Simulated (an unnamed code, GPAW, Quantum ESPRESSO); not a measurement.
# Bands by layer and vacuum level of monolayer H-TaSe2, part 2 of 9

Aim: the bands that angle-resolved photoemission would see on monolayer H-TaSe2, and the vacuum level. The plain 1×1 cell leaves out the charge-density wave that the real sheet forms. Spin–orbit coupling is left out of the bands unless a step names it.

From the literature, measured:
- Band energy, second non-dispersive CDW state, below Fermi level: 0.9 eV (ARPES; MBE monolayer on bilayer graphene; Weak non-dispersive feature seen near graphene K point, overlapping graphene pi bands; charge-density-wave phase on a substrate.). “Controlling structure and interfacial interaction of monolayer TaSe2 on bilayer graphene”, 2024, arxiv:2407.19207.
- Band energy, upper non-dispersive band, below Fermi level: 0.3 eV (ARPES; MBE-grown monolayer on bilayer graphene; 10 K; Weak non-dispersive state, seen in the graphene K-point spectrum and overlapping graphene pi bands; charge density wave phase). “Controlling structure and interfacial interaction of monolayer TaSe2 on bilayer graphene”, 2024, pmc:11018566.

unnamed code, Quantum ESPRESSO 7.5 and GPAW 26.7.0; DFT, LDA, plane-wave PAW, default files, scalar-relativistic (the session's first sound run).

So far. Step 2 (The crystal that the slab is cut from): At this lattice the functional leaves a pressure of -5.4 GPa, which narrows the bands against the functional's own equilibrium. At the Fermi level the DOS is 2.73 states/eV a cell, and on the broadened curves Ta 5d holds 75 % of the total there.

## Step 3: Relaxing the atoms

System of this step: TaSe2. The cell holds 3 atoms: 2 Se and 1 Ta. Its edges and angles: a = 3.472 Å, b = 3.472 Å, c = 18.330 Å, α = 90.0°, β = 90.0°, γ = 120.0°. It derives from TaSe2. How the cell was made: sheets cut from a layered crystal; 1 sheet. Regions: L1, 1 atom (1 Se); L2, 1 atom (1 Ta); L3, 1 atom (1 Se). Vacuum lies along c.

The cut or typed positions aren't at rest, and spectra shift with geometry, so the relaxation comes first. A dispersion term is on. Its parameters are those fitted for PBE, a rough choice beside LDA, which binds strongly by itself.

input.yaml

```yaml
crystal:
  lattice:
    - [3.471808125, 0.0, 0.0]
    - [-1.735904062, 3.006674033, 0.0]
    - [0.0, 0.0, 18.3302755997]
  atoms:
    - { symbol: Se, position: [0.333333333, 0.666666667, 0.590840849] }
    - { symbol: Ta, position: [0.666666667, 0.333333333, 0.500081137], spin: -0.6 }
    - { symbol: Se, position: [0.333333333, 0.666666667, 0.409159151] }
magnetization:
  spin_polarized: true
kpoints:
  mp_grid: { grid: [12, 12, 1] }
scf:
  occupations: { method: fermi_dirac, width: 0.05 }
  n_extra_bands: 8
hamiltonian:
  xc: lda
  pseudopotentials: { kind: paw }
  dispersion: d3bj
output:
  forces: true
  write_potential: true
  volumetric_format: []
relax:
  f_tol: 0.03
  max_steps: 45
  cell: { fix: [c, alpha, beta] }
```

Started as:

```console
$ dft run input.yaml --threads 8 --pin off --max-ram 14336MiB --backend cpu --events-out ev --progress --plain --runs-dir out
```

Numbers of over 12 decimals in the logs are rounded to 6 here.

Output:

```text
Warning: the engine holds no damping parameters fitted to this dispersion correction and functional, so the run takes those fitted to pbe (hamiltonian.dispersion, under Limitations)
[...]
Crystal: 3 atoms, lattice volume = 191.342 Å³
Basis set: ecut = 420 eV, 3763 PW (Γ)
Bands: 31, of which v1, the nominal top of the filled ones, is band 23 counted from 1 (22 counted from 0)
Symmetry: 6 space group operations
[...]
k-points: 19 of 144 (time reversal used)
[...]
Starting moments: Σ|m| = 0.6 μB on 1 of 3 sites
[...]
iter 1 solved again at ethr=2.61e-3 eV; its pass at ethr=3.10e-3 eV (dr2=1.17e0 eV) is discarded
SCF iter   1: F=—  HF=-20452.811491 eV  |F-HF|=—  |Δ(HF+E_count)|=         —  Δρ=1.18e-2 (↑1.07e-2 ↓1.18e-2)  dr2=1.19e0  dr2_m=1.02e-2  M=-0.389 μB ∫|m|=0.425 μB  β_m=0.30  ethr=2.61e-3  ⟨swp⟩=1.1  Hψ=7358  notcnv=0
[...]
spin=Collinear: LDOS preconditioning applied to the charge; magnetization (m = ρ↑ − ρ↓) channel mixes plain (no charge-response kernel on spin).
SCF iter   2: F=—  HF=-20452.503139 eV  |F-HF|=—  |Δ(HF+E_count)|=   3.08e-1  Δρ=8.14e-3 (↑7.15e-3 ↓8.14e-3)  dr2=4.65e-1  dr2_m=5.93e-3  M=-0.366 μB ∫|m|=0.399 μB  β_m=0.49  ethr=2.61e-3  ⟨swp⟩=2.1  Hψ=1697  notcnv=0  defer=2
[...]
SCF iter  11: F=-20452.357395 eV  HF=-20452.357395 eV  |F-HF|=1.78e-10  |Δ(HF+E_count)|=   1.79e-9  Δρ=2.11e-7 (↑2.05e-7 ↓2.11e-7)  dr2=4.92e-10  dr2_m=1.26e-13  M=-0.000 μB ∫|m|=0.000 μB  ethr=3.51e-12  ⟨swp⟩=6.0  Hψ=6148  notcnv=0
WARN: the starting moments were not kept: the SCF closed with an absolute magnetisation of 4.7e-7 μB, where they sum to 0.6 μB in size (1 site). That is at most 0.1 of that sum. Measured as dr2_m measures the in/out step, that magnetisation stands 2.3e-14 eV from none, at or under the dr2_threshold of 1.0e-7 eV: it is no larger than a step whose dr2_m would equal this threshold. The system may hold no moment; this SC [...]
SCF 1 converged in 11 iterations: F = -20452.357395 eV  dr2 = 4.92e-10
[...]
relax step   1: F+E_penalty+E_count = -20452.35739474 eV  Δ(F+E_penalty+E_count) = +0.000e0 eV  max|allowed force component| = 6.158e-1 eV/Å  Δτ_max = 0.0000 Å  P = -2.504 GPa  Ω = 191.342 Å³  fix = [c, alpha, beta]  reactions: c -1.686 GPa  (11 SCF iters, dr2 threshold 1.00e-7 eV, accepted)
Crystal: 3 atoms, lattice volume = 173.193 Å³
Basis set: ecut = 420 eV, 3433 PW (Γ)
[...]
Starting moments: Σ|m| = 0.6 μB on 1 of 3 sites; this step starts from the density that it was given
[...]
SCF iter   9: F=-20452.412572 eV  HF=-20452.412572 eV  |F-HF|=1.85e-9  |Δ(HF+E_count)|=   8.29e-9  Δρ=5.17e-7 (↑4.58e-7 ↓5.17e-7)  dr2=7.25e-10  dr2_m=3.44e-11  M=-0.000 μB ∫|m|=0.000 μB  ethr=6.81e-11  ⟨swp⟩=7.7  Hψ=7462  notcnv=0
the starting moments were not kept: the SCF closed with an absolute magnetisation of 1.5e-5 μB, where they sum to 0.6 μB in size (1 site). That is at most 0.1 of that sum. Measured as dr2_m measures the in/out step, that magnetisation stands 2.8e-11 eV from none, at or under the dr2_threshold of 3.0e-7 eV: it is no larger than a step whose dr2_m would equal this threshold.
SCF 2 converged in 9 iterations: F = -20452.412572 eV  dr2 = 7.25e-10
relax step   2: F+E_penalty+E_count = -20452.41257228 eV  Δ(F+E_penalty+E_count) = -5.518e-2 eV  max|allowed force component| = 8.286e-1 eV/Å  Δτ_max = 0.0277 Å  P = +2.410 GPa  Ω = 173.193 Å³  energy of the carried Pulay correction = +1.418e-3 eV  fix = [c, alpha, beta]  reactions: c +2.438 GPa  (9 SCF iters, dr2 threshold 3.00e-7 eV, accepted)
Crystal: 3 atoms, lattice volume = 179.247 Å³
Basis set: ecut = 420 eV, 3529 PW (Γ)
[...]
SCF iter   9: F=-20452.473001 eV  HF=-20452.473001 eV  |F-HF|=6.91e-11  |Δ(HF+E_count)|=   7.04e-9  Δρ=1.33e-7 (↑1.28e-7 ↓1.33e-7)  dr2=1.64e-10  dr2_m=7.32e-12  M=0.000 μB ∫|m|=0.000 μB  ethr=9.30e-12  ⟨swp⟩=5.9  Hψ=6449  notcnv=0
[...]
SCF 3 converged in 9 iterations: F = -20452.473001 eV  dr2 = 1.64e-10
relax step   3: F+E_penalty+E_count = -20452.47300060 eV  Δ(F+E_penalty+E_count) = -6.043e-2 eV  max|allowed force component| = 2.016e-1 eV/Å  Δτ_max = 0.0373 Å  P = -0.329 GPa  Ω = 179.247 Å³  energy of the carried Pulay correction = +9.296e-4 eV  fix = [c, alpha, beta]  reactions: c -0.606 GPa  (9 SCF iters, dr2 threshold 3.00e-7 eV, accepted)
[...]
relax step   4: F+E_penalty+E_count = -20452.47462520 eV  Δ(F+E_penalty+E_count) = -1.625e-3 eV  max|allowed force component| = 5.555e-2 eV/Å  Δτ_max = 0.0185 Å  P = -0.042 GPa  Ω = 180.201 Å³  energy of the carried Pulay correction = +8.540e-4 eV  fix = [c, alpha, beta]  reactions: c +0.156 GPa  (8 SCF iters, dr2 threshold 3.00e-7 eV, accepted)
[...]
relax step   5: F+E_penalty+E_count = -20452.47542162 eV  Δ(F+E_penalty+E_count) = -7.964e-4 eV  max|allowed force component| = 1.653e-3 eV/Å  Δτ_max = 0.0059 Å  P = -0.005 GPa  Ω = 179.351 Å³  energy of the carried Pulay correction = +9.214e-4 eV  fix = [c, alpha, beta]  reactions: c -0.002 GPa  (8 SCF iters, dr2 threshold 1.93e-7 eV, accepted)
[...]
SCF iter   8: F=-20452.474590 eV  HF=-20452.474590 eV  |F-HF|=1.09e-11  |Δ(HF+E_count)|=  1.46e-11  Δρ=6.37e-9 (↑5.77e-9 ↓6.37e-9)  dr2=1.68e-13  dr2_m=1.93e-14  M=-0.000 μB ∫|m|=0.000 μB  ethr=1.00e-12  ⟨swp⟩=6.2  Hψ=5391  notcnv=0
[...]
SCF 6 converged in 8 iterations: F = -20452.474590 eV  dr2 = 1.68e-13
relax step   6: F+E_penalty+E_count = -20452.47458968 eV  Δ(F+E_penalty+E_count) = +8.319e-4 eV  max|allowed force component| = 1.806e-3 eV/Å  Δτ_max = 0.0000 Å  P = -0.006 GPa  Ω = 179.351 Å³  fix = [c, alpha, beta]  reactions: c -0.003 GPa  stress off target by 8.22e-3 GPa on what of the cell is left free  SCF on the basis re-selected at this cell (its energy is not comparable with the rows above)  (8 SCF iters)
basis re-selected at this cell: Δ(F+E_penalty+E_count) = +8.319e-4 eV, ΔP = -0.002 GPa vs the last step (what re-selecting the basis moved, of the pressure what is left beyond the Pulay correction that the steps carried, after the strain that the cell walked since its last selection, with what the two solves' SCF thresholds leave and, on support functions, any second-order correction that the steps lacked; it is no m [...]
WARN: The output density's exchange-correlation potential varies sharply where the density is thin. Do not read a vacuum level from v_tot or v_xc, or from such a field of the output density. On a cell that repeats whose density bears no net charge and no dipole along the vacuum's axis use v_es (v_loc + v_h of the components); under efield.dipole_correction with no amplitude use v_es + v_field, which holds any externa [...]
SCF converged after 8 iterations
Magnetization: -0.0000 μB (22.5000 up, 22.5000 down)
Absolute magnetization: 0.0000 μB (∫|ρ↑−ρ↓|, with the PAW one-centre terms)
[...]
Per-site moments (μB) at R_I (Å): [(-1.542709080988541e-8, 1.054120), (-2.3924280635804605e-7, 1.054118), (-1.551765955657153e-8, 1.054118)]
Free energy (F): -20452.474590 eV
[...]
Internal energy: -20452.454130 eV  (E = F + TS)
E sigma→0 (E₀):  -20452.464360 eV
Entropy (-TS):   -0.020460 eV (-6.820 meV/atom)
Fermi energy:    0.405064 eV
[...]
--- Forces (eV/Å), atoms counted from 1 ---
  atom   1  Se     0.00000000    -0.00000000     0.00172698
  atom   2  Ta     0.00000000     0.00000000     0.00006438
  atom   3  Se     0.00000000    -0.00000000    -0.00181280
  max |Σ_I F_I| component: 2.14e-5 eV/Å
--- Stress (GPa, compression-positive) ---
       -0.008224       0.000000      -0.000000
        0.000000      -0.008224       0.000000
       -0.000000       0.000000      -0.002550
  P = ⅓ Tr σ = -0.0063 GPa (-0.063 kbar)
--- Band table (eV; the first three rows and the last of 38) ---
  k-point 0 ↑: bands = [... 19 lower, -1.3100, -0.2992, -0.2992, 0.9756, 3.9073, 3.9073, 4.0230, 4.0230, ... 4 higher]
  k-point 1 ↑: bands = [... 19 lower, -1.3761, -0.4817, -0.3266, 0.9320, 3.6196, 3.7243, 3.9175, 4.1172, ... 4 higher]
  k-point 2 ↑: bands = [... 19 lower, -1.1287, -0.9044, -0.5319, 0.7049, 3.1711, 3.6360, 3.6952, 4.5940, ... 4 higher]
  k-point 18 ↓: bands = [... 19 lower, -2.8975, -2.4042, -1.3691, 1.1185, 2.8167, 4.1621, 4.8831, 6.1972, ... 4 higher]
--- Relaxed structure (5 steps of the walk, 5 accepted, 1 SCFs on fresh bases) ---
  F+E_penalty+E_count = -20452.47458968 eV   max|allowed force component| = 1.806e-3 eV/Å   (the final SCF, on the basis selected at the relaxed cell)
  cell:  # Å, volume = 179.3507 Å³
    - [3.361257, -2.7948311190140714e-10, 0]
    - [-1.680629, 2.910934, 0]
    - [0, 0, 18.3302755997]
  atoms:
    - { symbol: Se, position: [0.333333, 0.666667, 0.590730] }
    - { symbol: Ta, position: [0.666667, 0.333333, 0.500027] }
    - { symbol: Se, position: [0.333333, 0.666667, 0.409324] }
```

It took 30 s on 8 threads of Arm Neoverse N1, shared host; peak memory 0.68 GiB.

The steps of the relaxation:

```
step  energy less that of the first step (eV)  largest force component (eV/Å)  pressure (GPa)  volume (Å³)
   1                                   0.0000                          0.6158           -2.50       191.34
   2                                  -0.0552                          0.8286            2.41       173.19
   3                                  -0.1156                          0.2016           -0.33       179.25
   4                                  -0.1172                          0.0556           -0.04       180.20
   5                                  -0.1180                          0.0017            0.00       179.35
  6*                                  -0.1172                          0.0018           -0.01       179.35
```

Relaxation steps marked * repeat the geometry before them on a plane-wave basis chosen anew for their cell, so energy and pressure can jump there.

The run keeps the 6 symmetry operations that it works with, so distortions that break them were not tested.

```
cell as run  before  after  change
      a (Å)   3.472  3.361  -3.2 %
      b (Å)   3.472  3.361  -3.2 %
```

The relaxed structure:

```xyz
3
Lattice="3.3613 0.0000 0.0000 -1.6806 2.9109 0.0000 0.0000 0.0000 18.3303" Properties=species:S:1:pos:R:3
Se    0.0000    1.9406   10.8282
Ta    1.6806    0.9703    9.1656
Se    0.0000    1.9406    7.5030
```

This step gave:

```yaml
free_energy: -20452.4746 eV
energy_at_zero_smearing: -20452.4644 eV
smearing_term_ts: 0.02046 eV
fermi_energy: 0.4051 eV
pressure: -0.006333 GPa
work_function_upper_face: 5.601 eV
work_function_lower_face: 5.601 eV
```

The relaxation ends with a largest force component of 0.0018 eV/Å. No moment survives the cycle: this start ends non-magnetic.

## Step 4: Layer-resolved bands, DOS and potential

The main run: bands along the zone's path, the projected DOS and the planar potential.

input.yaml

```yaml
crystal:
  lattice:
    - [3.36125709, -3.0e-10, 0.0]
    - [-1.6806285447, 2.9109340287, 0.0]
    - [0.0, 0.0, 18.3302755997]
  atoms:
    - { symbol: Se, position: [0.3333333333, 0.6666666667, 0.5907297424] }
    - { symbol: Ta, position: [0.6666666667, 0.3333333333, 0.5000269193], spin: -0.6 }
    - { symbol: Se, position: [0.3333333333, 0.6666666667, 0.4093244752] }
magnetization:
  spin_polarized: true
kpoints:
  mp_grid: { grid: [12, 12, 1] }
scf:
  occupations: { method: fermi_dirac, width: 0.05 }
  n_extra_bands: 8
hamiltonian:
  xc: lda
  pseudopotentials: { kind: paw }
output:
  forces: true
  write_potential: true
  volumetric_format: []
  efg: { contact_densities: true }
  dos:
    projected: true
    de: 0.05
    e_range: [-30, 12]
    method: { smearing: { sigma: 0.15, scheme: gaussian } }
  eigenstates:
    kpoints:
      - [0.33333333, 0.33333333, 0.0]
      - [0.31666667, 0.31666667, 0.0]
      - [0.3, 0.3, 0.0]
      - [0.28333333, 0.28333333, 0.0]
      - [0.26666667, 0.26666667, 0.0]
      - [0.25, 0.25, 0.0]
      # [... 40 more points ...]
      - [0.36666667, 0.26666667, 0.0]
      - [0.35, 0.3, 0.0]
    e_range: [-8.0, 4.0]
    unfold:
      supercell_matrix: [[1, 0, 0], [0, 1, 0], [0, 0, 1]]
      layers:
        axis: 3
        edges: [0.191106, 0.432, 0.467294, 0.53276, 0.568013, 0.808948]
```

Output:

```text
Warning: the atoms were moved onto the symmetric positions of the space group found under crystal.symmetry.tolerance 1.0e-5 (fractional; no operation is sought that the atoms, as they stand in a round, miss by more than twice it, and no atom is moved by as much as it), and the run uses the moved positions. Before a round's move an operation carried an atom to 4.63e-6 Å from where it should land, the largest such dist [...]
[...]
Crystal: 3 atoms, lattice volume = 179.351 Å³
Basis set: ecut = 420 eV, 3529 PW (Γ)
Bands: 31, of which v1, the nominal top of the filled ones, is band 23 counted from 1 (22 counted from 0)
Symmetry: 12 space group operations
[...]
k-points: 19 of 144 (time reversal used)
[...]
Starting moments: Σ|m| = 0.6 μB on 1 of 3 sites
[...]
SCF iter  10: F=-20451.478944 eV  HF=-20451.478944 eV  |F-HF|=1.46e-11  |Δ(HF+E_count)|=   2.00e-9  Δρ=1.27e-7 (↑1.27e-7 ↓9.21e-8)  dr2=1.02e-10  dr2_m=6.47e-12  M=-0.000 μB ∫|m|=0.000 μB  ethr=2.88e-12  ⟨swp⟩=11.1  Hψ=7498  notcnv=0
SCF 1 converged in 10 iterations: F = -20451.478944 eV  dr2 = 1.02e-10
[...]
NSCF: frozen V_eff on 48 k-points
SCF converged after 10 iterations
Magnetization: -0.0000 μB (22.5000 up, 22.5000 down)
Absolute magnetization: 0.0000 μB (∫|ρ↑−ρ↓|, with the PAW one-centre terms)
[...]
Per-site moments (μB) at R_I (Å): [(-3.8856879609486347e-7, 1.054119), (-4.1650402025305466e-6, 1.054119), (-3.8856879636858963e-7, 1.054119)]
Free energy (F): -20451.478944 eV
[...]
Internal energy: -20451.458484 eV  (E = F + TS)
E sigma→0 (E₀):  -20451.468714 eV
Entropy (-TS):   -0.020460 eV (-6.820 meV/atom)
Fermi energy:    0.405058 eV
[...]
--- Forces (eV/Å), atoms counted from 1 ---
  atom   1  Se     0.00000000    -0.00000000     0.10845602
  atom   2  Ta     0.00000000     0.00000000     0.00000000
  atom   3  Se     0.00000000    -0.00000000    -0.10845602
  max |Σ_I F_I| component: 9.25e-17 eV/Å
[...]
atom   1  Se V_zz =    -7.328760   η = 0.0000   by run symmetry: allowed
            electrostatic potential = -4702.708797 V   contact ρ = 261627.774042 e/Å³   contact ρ_s (e/Å³): all electrons -0.000002, valence -0.000002
  atom   2  Ta V_zz =   -18.600390   η = 0.0000   by run symmetry: allowed
[...]
atom   3  Se V_zz =    -7.328760   η = 0.0000   by run symmetry: allowed
[...]
--- Band table (eV; the first three rows and the last of 38) ---
  k-point 0 ↑: bands = [... 19 lower, -1.3100, -0.2992, -0.2992, 0.9756, 3.9073, 3.9073, 4.0230, 4.0230, ... 4 higher]
  k-point 1 ↑: bands = [... 19 lower, -1.3761, -0.4817, -0.3266, 0.9320, 3.6196, 3.7243, 3.9175, 4.1172, ... 4 higher]
  k-point 2 ↑: bands = [... 19 lower, -1.1287, -0.9044, -0.5319, 0.7049, 3.1711, 3.6360, 3.6952, 4.5940, ... 4 higher]
  k-point 18 ↓: bands = [... 19 lower, -2.8975, -2.4042, -1.3691, 1.1185, 2.8167, 4.1621, 4.8831, 6.1971, ... 4 higher]
```

Run time: 17 s. Hardware: 8 threads; peak memory 0.74 GiB.

Numbers from this step:

* free energy: -20451.4789 eV
* energy at zero smearing: -20451.4687 eV
* symmetry operations: 12
* share of occupied states in no projected shell: 0.0106 of the occupied states in the window
* DOS at the Fermi level: 2.544 states/eV/cell

A(k,E), total, spin up over k along the path and E. Zero: Fermi level.

Ten even steps from '0' (0.01 eV⁻¹) to '9' (3.28 eV⁻¹), each cell a mean:
```
024441236731013666763100002420
430014442000000011100000000034
000000000000000000000000000000
000000000000000000000000000000
310000000011111000000000000013
234200013444444431000000013432
000344442100000024310112442000
000001234458885311257887200000
000244432453235777764211410000
344312457756765587545544585443
210033133489899511354211123112
322533445530002551002444446533
568643433200000144200000012565
465534232000000014342344444554
421276520000000001468421111124
544424530000000001321344444335
665431024200000143133000011576
000000000344444310002432244200
000000000000110000000023210000
000000000000000000000000000000
000000000000000000000000000000
000000000000000000000000000000
```
Columns: k along the path (Å⁻¹) from 0 to 2.95; rows upwards: E (eV) from -7.7 to 3.07.

A(k,E), total, spin dn over k along the path and E. Zero: Fermi level.

Values in eV⁻¹, 12 rows by 16 columns, each cell a mean:
```
0.96 0.97 1.03 1.21 1.59 0.93 0.26 0.48 1.28 1.45 1.14 0.25 0.11 0.15 0.77 0.96
0.15 0.07 0.09 0.15 0.12 0.10 0.09 0.09 0.10 0.10 0.07 0.05 0.04 0.04 0.06 0.15
0.93 0.31 0.09 0.10 0.22 0.77 0.93 0.89 0.43 0.10 0.06 0.06 0.06 0.09 0.41 0.94
0.15 0.78 1.01 1.05 1.00 0.52 0.45 0.44 0.77 1.01 0.70 0.67 0.97 0.99 0.68 0.14
0.12 0.35 0.98 1.21 1.35 1.94 1.99 2.01 1.97 1.87 1.84 1.61 1.28 0.65 0.17 0.11
1.02 0.84 0.86 1.10 1.86 2.40 2.91 2.73 1.66 1.35 1.55 1.23 1.08 1.56 1.20 1.03
1.36 1.89 1.40 1.48 1.39 0.81 0.18 0.39 1.40 0.87 0.30 0.81 0.99 1.06 1.83 1.42
1.76 1.29 1.71 1.24 0.65 0.07 0.05 0.06 0.26 1.22 1.74 1.21 1.05 1.06 1.12 1.70
1.92 1.64 1.35 1.34 0.56 0.08 0.05 0.06 0.20 0.97 0.98 0.95 1.05 1.05 1.14 1.87
0.28 0.47 0.19 0.09 0.53 0.95 0.93 0.95 0.86 0.21 0.42 0.98 0.89 0.97 0.98 0.32
0.04 0.04 0.03 0.03 0.03 0.06 0.11 0.08 0.04 0.03 0.03 0.09 0.22 0.14 0.06 0.04
0.02 0.02 0.02 0.01 0.01 0.02 0.02 0.02 0.02 0.01 0.02 0.02 0.03 0.02 0.02 0.02
```
Columns: k along the path (Å⁻¹) from 0 to 2.95; rows upwards: E (eV) from -7.7 to 3.07.

A(k,E), top over k along the path and E. Zero: Fermi level.

Values in eV⁻¹, 12 rows by 16 columns, each cell a mean:
```
0.09 0.21 0.37 0.50 0.73 0.46 0.13 0.24 0.63 0.62 0.39 0.06 0.02 0.02 0.08 0.09
0.02 0.02 0.03 0.06 0.05 0.04 0.04 0.04 0.05 0.04 0.03 0.01 0.01 0.01 0.01 0.02
0.20 0.08 0.03 0.04 0.08 0.29 0.37 0.34 0.16 0.04 0.02 0.02 0.02 0.03 0.10 0.21
0.04 0.19 0.28 0.32 0.36 0.22 0.19 0.19 0.29 0.33 0.21 0.22 0.34 0.33 0.18 0.04
0.06 0.21 0.63 0.76 0.78 0.96 0.87 0.93 1.04 1.00 0.91 0.83 0.75 0.38 0.10 0.06
0.59 0.52 0.49 0.56 0.83 0.97 1.12 1.06 0.68 0.62 0.82 0.70 0.64 0.94 0.72 0.59
0.94 1.16 0.79 0.78 0.66 0.29 0.07 0.13 0.59 0.47 0.15 0.37 0.46 0.55 1.13 0.97
0.95 0.68 0.90 0.62 0.26 0.03 0.02 0.02 0.10 0.57 0.97 0.62 0.50 0.50 0.55 0.92
1.08 0.90 0.69 0.61 0.25 0.04 0.02 0.03 0.09 0.44 0.48 0.61 0.70 0.67 0.65 1.06
0.16 0.26 0.10 0.04 0.24 0.43 0.42 0.42 0.39 0.10 0.21 0.52 0.50 0.55 0.57 0.18
0.02 0.02 0.02 0.01 0.01 0.03 0.05 0.04 0.02 0.01 0.02 0.05 0.12 0.08 0.03 0.02
0.01 0.01 0.01 0.01 0.01 0.01 0.01 0.01 0.01 0.01 0.01 0.01 0.01 0.01 0.01 0.01
```
Columns: k along the path (Å⁻¹) from 0 to 2.95; rows upwards: E (eV) from -7.7 to 3.07.

(Part 2 of 9 ends here.)

[Logs are printed without paths, hosts, clocks, repeated set-up lines and the standing remarks that a program may print on its own settings, such as how far it seeks lower states.]

[Hosts, paths, dates, database ids (printed as entryN), source tags and the programs' standing remarks are cut or masked in the printed files.]

[Maps of the electrostatic potential energy from the unnamed code leave out the sawtooth potential of an applied field or a dipole correction, so their vacuum need not be flat; work functions include it.]
